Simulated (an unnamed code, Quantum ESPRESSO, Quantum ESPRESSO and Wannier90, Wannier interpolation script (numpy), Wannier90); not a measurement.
## SrTl: spin Hall conductivity from Wannier functions

Wanted: a Wannier model of SrTl with spin–orbit coupling and its spin Hall conductivity.

Method: PBE, plane waves, spinors with spin–orbit coupling; Wannier interpolation, in Quantum ESPRESSO and Wannier90.

Most raw output is cut from this account.

The database entry behind the starting cell is an old determination (1933), so it need not match the best structure at ambient conditions.

## (1) Starting point

The structure is cubic, space group Pm-3m (No. 221). Conventional cell: a = 4.032 Å, b = 4.032 Å, c = 4.032 Å, α = 90.00°, β = 90.00°, γ = 90.00°. Nearest to Sr lie 8 Tl at 3.49 Å. Tl has 8 Sr at 3.49 Å nearest. Farther neighbours are not listed.

The cell is taken from the Crystallography Open Database. 

## (2) Self-consistent run

A spin Hall current needs spin–orbit coupling here, so the states are spinors from the start. The run fixes the density and the energy scale for the windows of the Wannier step.

File scf.in:

```
&control
  calculation = 'scf', prefix = 'w', outdir = './tmp', pseudo_dir = './pseudo'
/
&system
  ibrav = 0, nat = 2, ntyp = 2
  ecutwfc = 58
  occupations = 'smearing', smearing = 'fd', degauss = 0.003675
  nbnd = 47
  noncolin = .true., lspinorb = .true.
/
&electrons
  conv_thr = 1e-09, mixing_beta = 0.4, mixing_mode = 'plain', electron_maxstep = 100
/
CELL_PARAMETERS angstrom
 4.03200000 0.00000000 0.00000000
 0.00000000 4.03200000 0.00000000
 0.00000000 0.00000000 4.03200000
ATOMIC_SPECIES
 Sr 1.0 Sr.upf
 Tl 1.0 Tl.upf
ATOMIC_POSITIONS crystal
 Sr 0.00000000 0.00000000 0.00000000
 Tl 0.50000000 0.50000000 0.50000000
K_POINTS automatic
 5 5 5 0 0 0
```

Command:

```console
OMP_NUM_THREADS=1 mpirun -n 2 pw.x -nk 2 -in scf.in > scf.out
```

Run time: 26 s. Hardware: 2 MPI ranks of Arm Neoverse V1, shared host; 52 s of CPU time.

Read from the output:

* Fermi energy: 9.438 eV

The run, held to time reversal, converged; its Fermi energy lies at 9.44 eV on this program's zero.

## (3) Reference path

A path that lies mostly off the mesh serves as the test of the interpolation.

File bands.in:

```
&control
  calculation = 'bands', prefix = 'w', outdir = './tmp', pseudo_dir = './pseudo', verbosity = 'low'
/
&system
  ibrav = 0, nat = 2, ntyp = 2
  ecutwfc = 58
  occupations = 'smearing', smearing = 'fd', degauss = 0.003675
  nbnd = 47
  noncolin = .true., lspinorb = .true.
/
&electrons
  conv_thr = 1e-09, mixing_beta = 0.4, mixing_mode = 'plain', electron_maxstep = 100, diago_full_acc = .true.
/
CELL_PARAMETERS angstrom
 4.03200000 0.00000000 0.00000000
 0.00000000 4.03200000 0.00000000
 0.00000000 0.00000000 4.03200000
ATOMIC_SPECIES
 Sr 1.0 Sr.upf
 Tl 1.0 Tl.upf
ATOMIC_POSITIONS crystal
 Sr 0.00000000 0.00000000 0.00000000
 Tl 0.50000000 0.50000000 0.50000000
K_POINTS crystal_b
6
 0.00000000 0.00000000 0.00000000 10
 0.00000000 0.50000000 0.00000000 10
 0.50000000 0.50000000 0.00000000 10
 0.00000000 0.00000000 0.00000000 10
 0.50000000 0.50000000 0.50000000 10
 0.00000000 0.50000000 0.00000000 10
```

Command:

```console
OMP_NUM_THREADS=1 mpirun -n 2 pw.x -nk 2 -in bands.in > bands.out
```

Wall time 2.1 min (2 MPI ranks); 4.3 min of CPU time.

## (4) States on the Wannier mesh

This interface needs every point of a uniform mesh, without symmetry, and many empty states for the outer window.

File nscf.in:

```
&control
  calculation = 'nscf', prefix = 'w', outdir = './tmp', pseudo_dir = './pseudo', verbosity = 'low'
/
&system
  ibrav = 0, nat = 2, ntyp = 2
  ecutwfc = 58
  occupations = 'smearing', smearing = 'fd', degauss = 0.003675
  nbnd = 72
  noncolin = .true., lspinorb = .true.
  nosym = .true., noinv = .true.
/
&electrons
  conv_thr = 1e-09, mixing_beta = 0.4, mixing_mode = 'plain', electron_maxstep = 100, diago_full_acc = .true.
/
CELL_PARAMETERS angstrom
 4.03200000 0.00000000 0.00000000
 0.00000000 4.03200000 0.00000000
 0.00000000 0.00000000 4.03200000
ATOMIC_SPECIES
 Sr 1.0 Sr.upf
 Tl 1.0 Tl.upf
ATOMIC_POSITIONS crystal
 Sr 0.00000000 0.00000000 0.00000000
 Tl 0.50000000 0.50000000 0.50000000
K_POINTS crystal
64
 0.0000000000 0.0000000000 0.0000000000 0.01562500
 0.0000000000 0.0000000000 0.2500000000 0.01562500
 0.0000000000 0.0000000000 0.5000000000 0.01562500
 ... (the rest of the uniform mesh)
```

Command:

```console
OMP_NUM_THREADS=1 mpirun -n 2 pw.x -nk 2 -in nscf.in > nscf.out
```

Wall time 4.3 min (2 MPI ranks).

## (5) Overlaps, projections and spin matrices

Overlaps between neighbouring points give spreads and the position operator; the spin matrices serve the spin current.

File pw2wan.in:

```
&inputpp
  outdir = './tmp', prefix = 'w', seedname = 'w'
  write_mmn = .true., write_amn = .true., write_spn = .true., spn_formatted = .true.
/
```

Command:

```console
OMP_NUM_THREADS=1 mpirun -n 2 pw2wannier90.x -in pw2wan.in > pw2wannier90.out
```

Wall time 41 s (2 MPI ranks); 82 s of CPU time.

## (6) Wannier90

The subspace is chosen for smoothness across the zone with the frozen states kept; with no localisation steps the functions are the projections of the trial orbitals on that subspace.

File w.win:

```
num_wann = 26
num_bands = 54
exclude_bands = 1-18
dis_win_max = 30.8
dis_froz_max = 12.44
dis_num_iter = 100
dis_conv_tol = 1e-7
dis_mix_ratio = 0.8
num_iter = 0
conv_tol = 1e-6
conv_window = 4
num_print_cycles = 50
guiding_centres = true
spinors = true
spn_formatted = true
write_u_matrices = true
begin projections
f=0.000000,0.000000,0.000000:s;p;d
f=0.500000,0.500000,0.500000:s;p
end projections
begin unit_cell_cart
ang
 4.03200000 0.00000000 0.00000000
 0.00000000 4.03200000 0.00000000
 0.00000000 0.00000000 4.03200000
end unit_cell_cart
begin atoms_frac
Sr 0.00000000 0.00000000 0.00000000
Tl 0.50000000 0.50000000 0.50000000
end atoms_frac
mp_grid = 4 4 4
begin kpoints
 0.0000000000 0.0000000000 0.0000000000
 0.0000000000 0.0000000000 0.2500000000
 0.0000000000 0.0000000000 0.5000000000
 ... (the rest of the uniform mesh)
end kpoints
```

Command:

```console
OMP_NUM_THREADS=1 mpirun -n 2 wannier90.x w > wannier90.out
```

Read from the output:

```yaml
gauge_invariant_spread: 42.01 Å²
diagonal_spread: 0.001436 Å²
off_diagonal_spread: 27.02 Å²
total_spread: 69.03 Å²
```

## (7) Check of the interpolation

Before any sum the model is held against the path.

File w.win:

```
(the same file with)
geninterp = true
```

Command:

```console
OMP_NUM_THREADS=1 postw90.x w > geninterp.out
```

Wannier model against the run's bands. The electronic bands at the labelled points (eV, zero at the Fermi level; # counts the bands kept):

```csv
point,#3,#4,#5,#6,#7,#8,#9,#10
Γ,1.08,1.08,1.08,1.08,1.65,1.65,3.19,3.19
halfway,-1.19,-1.19,1.25,1.25,1.59,1.59,2.27,2.27
X,-3.17,-3.17,1.15,1.15,1.45,1.45,1.71,1.71
halfway,-2.38,-2.38,0.07,0.07,1.68,1.68,2.14,2.14
M,-1.33,-1.33,-0.74,-0.74,0.82,0.82,3.68,3.68
halfway,-1.13,-1.13,-0.24,-0.24,1.91,1.91,2.16,2.16
Γ,1.08,1.08,1.08,1.08,1.65,1.65,3.19,3.19
halfway,-0.78,-0.78,-0.04,-0.04,-0.02,-0.02,2.77,2.77
R,-2.15,-2.15,-1.36,-1.36,-1.36,-1.36,4.13,4.13
halfway,-1.94,-1.94,-0.41,-0.41,1.20,1.20,2.41,2.41
X,-3.17,-3.17,1.15,1.15,1.45,1.45,1.71,1.71
```

The same for DFT:

```
point     #3     #4     #5     #6     #7     #8    #9   #10
    Γ   1.08   1.08   1.08   1.08   1.65   1.65  3.19  3.19
    X  -3.17  -3.17   1.15   1.15   1.45   1.45  1.71  1.71
    M  -1.33  -1.33  -0.74  -0.74   0.82   0.82  3.55  3.55
    Γ   1.08   1.08   1.08   1.08   1.65   1.65  3.19  3.19
    R  -2.15  -2.15  -1.36  -1.36  -1.36  -1.36  4.13  4.13
    X  -3.17  -3.17   1.15   1.15   1.45   1.45  1.71  1.71
```

Numbers from this step:

```
miss along the path near the Fermi energy, r.m.s.  : 0.0288 eV
miss along the path near the Fermi energy, largest : 0.1017 eV
```

## (8) Berry-phase sums

The spin Berry curvature peaks sharply where spin–orbit coupling splits states near the Fermi energy, so the sum is repeated on finer meshes, and a temperature smooths the occupation step.

A script takes Wannier90's subspace and gauge as they are, with no iterations of its own, and reads the exact spin matrices. Pairs of states closer than 0.02 eV are damped in the spin and orbital sums (the key broadening serves the optics alone). Meshes are rounded to multiples of the Wannier mesh, and the results are averaged over the point group, which imposes its zeros and equalities. 

File berry.in:

```
seed = w
model = wannier90
reduce_mesh = true
fermi_energy = 9.43766
temperature = 300
threads = 2
electrons = 5
meshes = 24 24 24  52 52 52  76 76 76
outer_window = 1.26 30.8
frozen_window = 1.26 12.44
broadening = 0.05
```

Command:

```console
python berry.py berry.in
```

Counting electrons on the dense mesh moves the Fermi energy by -169 meV from the typed one; the mesh and smearing of the self-consistent run and the miss of the model all enter. All sums of the script use the moved value.

The model follows the run's bands within 1.5 eV of the Fermi energy to 29 meV r.m.s. and 102 meV at worst, inside the 50 and 400 meV that were set as limits.

On the meshes from coarse to fine the spin Hall component z:xy at 300 K reads 156, 146 and 147 (hbar/e) S/cm. The last step changes it by under 1 %, so at the Fermi energy the sum has settled for this model.

T = 300 K, mesh [76, 76, 76]. Table of spin Hall conductivity, z:xy = x:yz = y:zx by shift of the Fermi energy, zero at the neutral filling:

| shift of the Fermi energy (eV) | spin Hall conductivity, z:xy = x:yz = y:zx ((hbar/e) S/cm) |
| --- | --- |
| -1.50 | 52.7 |
| -1.35 | 15.3 |
| -1.20 | -65.7 |
| -1.05 | -127 |
| -0.95 | -136 |
| -0.80 | -127 |
| -0.65 | -49.4 |
| -0.50 | 75.9 |
| -0.35 | 126 |
| -0.20 | 147 |
| -0.05 | 149 |
| 0.00 | 147 |
| 0.05 | 143 |
| 0.20 | 227 |
| 0.35 | 270 |
| 0.50 | 226 |
| 0.65 | 108 |
| 0.80 | 28.2 |
| 0.95 | -22.8 |
| 1.05 | -44.9 |
| 1.20 | -42 |
| 1.35 | 5.3 |
| 1.50 | 19.6 |

## (9) Spin Hall conductivity by postw90

postw90 gives one component by its own formula, as a check of size and sign.

File w.win:

```
(the same file with)
berry = true
berry_task = shc
shc_method = qiao
berry_kmesh = 20 20 20
shc_alpha = 1
shc_beta = 2
shc_gamma = 3
kubo_adpt_smr = false
kubo_smr_fixed_en_width = 0.05
fermi_energy_min = 8.4377
fermi_energy_max = 10.4377
fermi_energy_step = 0.1
```

Command:

```console
OMP_NUM_THREADS=1 mpirun -n 2 postw90.x w > shc.out
```

T = 0 K, mesh [20, 20, 20]. Table of spin Hall conductivity, z:xy by shift of the Fermi energy, zero at the Fermi energy typed for the model:

```csv
shift of the Fermi energy (eV),"spin Hall conductivity, z:xy ((hbar/e) S/cm)"
-1.000,-149
-0.900,-110
-0.800,-52
-0.700,36.5
-0.600,90.4
-0.500,120
-0.400,134
-0.300,143
-0.200,113
-0.100,128
0.000,214
0.100,196
0.200,665
0.300,212
0.400,145
0.500,82.3
0.600,-205
0.700,7.1
0.800,-37.1
0.900,-81.3
1.000,-83.4
```

The scan is centred on the Fermi energy typed for the model. At zero temperature and on this coarse mesh it is a rough check: at zero shift it gives 214, and the dense sum at 300 K gave 147 for this component, at a Fermi energy moved by -169 meV. The two also damp close pairs of states differently (0.05 and 0.02 eV), which matters where spin–orbit splittings are that small.

## (10) A check by hand

The volume an atom is 32.77 Å³, and its cube root, d = 3.20 Å, serves as a length scale. One conductance quantum over that length gives (e²/h)/d = 3.874×10⁻⁵ S / 3.20×10⁻⁸ cm = 1211 S/cm. The computed 147 (ħ/e) × S/cm is 0.12 of that. For a sample with a resistivity of 50 μΩ cm (σ = 2×10⁴ S/cm, a value assumed for the example) the spin Hall angle, θ = (2e/ħ) σ_s/σ, would be 2 × 147/20000 = 1.5 %; authors who leave out the factor 2 quote half of that.

## (11) Outcome

```
spin Hall conductivity z:xy (spin:current,field) at 300 K : 147 (hbar/e) S/cm
Wannier functions                                         : 26, miss along the path 29 meV r.m.s. near the Fermi energy
```

The spin Hall conductivity z:xy is 147 (hbar/e) S/cm. Within ±1.0 eV this spin Hall component is largest in size, about 270, with the Fermi energy shifted by 0.35 eV, and it changes sign in that range; away from zero shift the mesh wasn't checked. Only the intrinsic part is computed; wherever there are carriers, scattering adds side-jump and skew parts of either sign.

[Logs and program files are shortened in this print: banners, set-up blocks, solver, clock and traceback lines can be left out without a mark of their own.]

[Logs are printed without paths, hosts, clocks, repeated set-up lines and the standing remarks that a program may print on its own settings, such as how far it seeks lower states.]

[Hosts, paths, dates, database ids (printed as entryN), source tags and the programs' standing remarks are cut or masked in the printed files.]

[Where a cell is said to come from a database of computed structures, the database is the Materials Project.]

[Lattice constants of own cells that a recipe calls measured were typed without a cited source.]

[This study's Quantum ESPRESSO runs used version 7.5.]
